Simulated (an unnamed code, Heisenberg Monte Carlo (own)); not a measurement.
# From J_ij to an ordering temperature, by hand: NiCl2

Task: from a short table of exchange couplings for NiCl2, derive the molecular field and what follows from it.

Program: the unnamed code. Level of theory: PBEsol with U = 6 eV on Ni d; plane-wave spin-polarised DFT, collinear, PAW, exchange couplings from one run's states; PAW set soft_1. Results are calculated unless marked as measured.

The database entry behind the starting cell differs from later determinations by our own check (an axis about 1.8 % long against later determinations), so it need not match the best structure at ambient conditions.

In doubt: couplings from runs with rigid moments are approximate, which bears on exchange couplings and what follows from them.

## (1) The structure

Symmetry: R-3m, No. 166, trigonal system. Conventional cell: a = 3.543 Å, b = 3.543 Å, c = 17.335 Å, α = 90.00°, β = 90.00°, γ = 120.00°. Nearest to Ni lie 6 Cl at 2.50 Å. Cl has 3 Ni at 2.50 Å nearest. Farther neighbours and most contacts between anions are not listed.

## (2) Given

Input file input.yaml:

```yaml
crystal:
  lattice:
    - [3.543, 2.0455520038, 11.5566666666]
    - [0.0, 2.0455520038, 11.5566666666]
    - [1.7715, -1.0227760018, 11.5566666666]
  atoms:
    - { symbol: Ni, position: [0.0, 0.0, 0.0], spin: 1.7 }
    - { symbol: Ni, position: [0.5, 0.0, 0.0], spin: -1.7 }
    - { symbol: Cl, position: [0.875, 0.25, 0.25] }
    - { symbol: Cl, position: [0.375, 0.25, 0.25] }
    - { symbol: Cl, position: [0.625, 0.75, 0.75] }
    - { symbol: Cl, position: [0.125, 0.75, 0.75] }
magnetization:
  spin_polarized: true
kpoints:
  mp_grid: { grid: [5, 10, 10] }
  band_path:
    path:
      - [0.0, 0.0, 0.0]
      - [0.5, 0.5, 0.5]
      - [0.5, 0.171888279, 0.828111721]
      - [0.156223442, -0.171888279, 0.5]
      - [0.5, 0.0, 0.5]
      - [0.0, 0.0, 0.0]
      - [0.0, -0.3359441395, 0.3359441395]
    npoints: 11
hamiltonian:
  xc: pbesol
  hubbard:
    sites: [{ species: Ni, l: d, u_eff: 6.0, starting_ns: occupation_matrices }]
    projectors: ortho-atomic
  pseudopotentials: { kind: paw, paw: { folder: soft_1 }, xc_functional: pbe }
scf:
  occupations: { method: fermi_dirac, width: 0.05 }
  lower_state_search: "off"
output:
  write_bands: true
  eigenstates:
    nscf_kmesh: { grid: [5, 10, 10] }
    top_band: c64
    exchange_couplings: { magnetic: [{ species: Ni }] }
checkpoint:
  read: ground.run
```

Launch:

```
$ dft run input.yaml --threads 4 --pin off --max-ram 8192MiB --backend cpu --events-out ev --progress --plain --runs-dir out
```

Numbers of over 12 decimals in the logs are rounded to 6 here.

What it wrote:

```text
[...]
k-point 0 ↑: bands = [... 28 lower, 3.6065, 3.6661, 3.9065, 3.9065, 6.7198, 6.7198, 8.5530, 9.8823, ... 5 higher]
  k-point 1 ↑: bands = [... 28 lower, 3.5068, 3.5451, 3.7422, 3.8763, 6.6378, 6.7153, 8.9701, 10.0477, ... 5 higher]
  k-point 2 ↑: bands = [... 28 lower, 3.1202, 3.3695, 3.5858, 3.8149, 6.5691, 6.7113, 9.7448, 10.2127, ... 5 higher]
  k-point 57 ↓: bands = [... 28 lower, 2.7012, 2.7806, 3.4987, 3.7027, 6.7279, 6.8196, 9.2300, 9.6351, ... 5 higher]
Occupation matrices written to <dir>
[key lines of the parts left out:]
SCF converged after 18 iterations
Magnetization: 0.0000 μB (32.0000 up, 32.0000 down)
Free energy (F): -15853.763310 eV
Fermi energy:    5.194981 eV
```

It took 12 min on 4 threads of Arm Neoverse V1, shared host; peak memory 2.8 GiB; 47 min of CPU time.

This run about the antiferromagnetic state, at constrained moments, gave the couplings below. The convention is E = −Σ J_ij e_i·e_j over ordered pairs of unit vectors, so every pair counts twice and J > 0 favours parallel moments. The Ni atoms that carry the moments see the same couplings, so one of them stands for all; s is +1 for neighbours whose moment is parallel in this state and −1 for opposed ones.

```csv
distance (Å),neighbours z,s,J (meV)
3.54,6,+1,0.899
6.13,6,-1,0.00845
6.14,6,+1,0.0141
7.08,6,-1,-0.139
7.09,6,+1,-0.191
7.92,12,-1,-0.0146
```

Shells beyond 7.92 Å are left out: from this cut on the running sum stays, over the next shells, within 2.5 % of the sum out to 10.6 Å, so closeness to the program's value is partly built in; the exercise shows the formula.

## (3) Mean-field temperature

Replace the neighbours of one spin by their thermal mean, ⟨e_j⟩ = s_j m ẑ. Since each pair enters the energy twice, the spin feels E = −h e_z with h = 2 J₀ m and J₀ = Σ z s J. A classical unit vector in this field has m = L(h/k_BT), and the Langevin function starts as L(x) ≈ x/3. A solution with m ≠ 0 first appears where 2 J₀/(3 k_BT) = 1.

| distance (Å) | z × s × J | term (meV) | running J₀ (meV) | 2 J₀/3k_B (K) |
| --- | --- | --- | --- | --- |
| 3.54 | 6 × (+1) × (0.899) | 5.39 | 5.39 | 41.7 |
| 6.13 | 6 × (-1) × (0.00845) | -0.0507 | 5.34 | 41.3 |
| 6.14 | 6 × (+1) × (0.0141) | 0.0846 | 5.43 | 42.0 |
| 7.08 | 6 × (-1) × (-0.139) | 0.834 | 6.26 | 48.4 |
| 7.09 | 6 × (+1) × (-0.191) | -1.15 | 5.12 | 39.6 |
| 7.92 | 12 × (-1) × (-0.0146) | 0.175 | 5.29 | 40.9 |

With k_B = 0.08617 meV/K: T = 2 × 5.291 / (3 × 0.08617) = 40.9 K. The program, summing all shells, gives 40.6 K.

## (4) A check against total energies

The energy of a collinear order is −Σ z s J a spin, with the signs s of that order. Summed by program over every pair out to 10.6 Å, against the free energies of self-consistent runs at a smearing of 0.05 eV (meV a magnetic atom, above «antiferro q=(1/2,1/2,1/2) +−»; q in fractions of the reciprocal vectors of the smallest cell):

| typed order | from the couplings | self-consistent | largest moment (μB) |
| --- | --- | --- | --- |
| ferro + | 1.93 | 1.93 | 1.69 |
| antiferro q=(0,0,1/2) +− | 7.42 | 7.24 | 1.70 |
| antiferro q=(0,1/2,1/2) +− | 9.01 | 8.85 | 1.70 |

## (5) What came out

```json
{
 "J₀ from the table": "5.29 meV",
 "mean-field temperature by hand": "40.9 K",
 "mean-field temperature of the program": "40.6 K"
}
```

The table gives J₀ = 5.29 meV and a mean-field temperature of 40.9 K, 0.76 % from the program's value. Summed by distance, the neighbours at 3.54 Å support the order most, with 5.39 meV. The negative terms, 2 of 6, work against the order and lower J₀ by 1.20 meV together. The couplings miss the energies of the other orders by up to 2 %; leaving out the last 1 Å of pairs moves the sums by up to 0.0486 meV. Fluctuations lower the estimate: 22.7 K by Tyablikov, 26.0 K by Monte Carlo (own code), smoothed heat-capacity peak and 27.8 K by its susceptibility peak, against 40.6 K in mean field.

Caveats: In sibling runs with other settings (the kind of rotation, the Hubbard U and strain; 12 of 12 at rigid moments) this order is in none of them the lowest by its couplings. This exercise is set only for crystals whose listed pairs give the program's mean-field value within 4 %, so that agreement is no test of the method. Temperatures are for classical spins of fixed length. The cell is a database entry; whether it is the phase that this substance takes at low temperature was not checked, so the results belong to this structure alone. The program's own search for lower states was off in the run that this rests on.

[Logs and program files are shortened in this print: banners, set-up blocks, solver, clock and traceback lines can be left out without a mark of their own.]

[Logs are printed without paths, hosts, clocks, repeated set-up lines and the standing remarks that a program may print on its own settings, such as how far it seeks lower states.]

[Hosts, paths, dates, database ids (printed as entryN), source tags and the programs' standing remarks are cut or masked in the printed files.]

[Where a cell is said to come from a database of computed structures, the database is the Materials Project.]
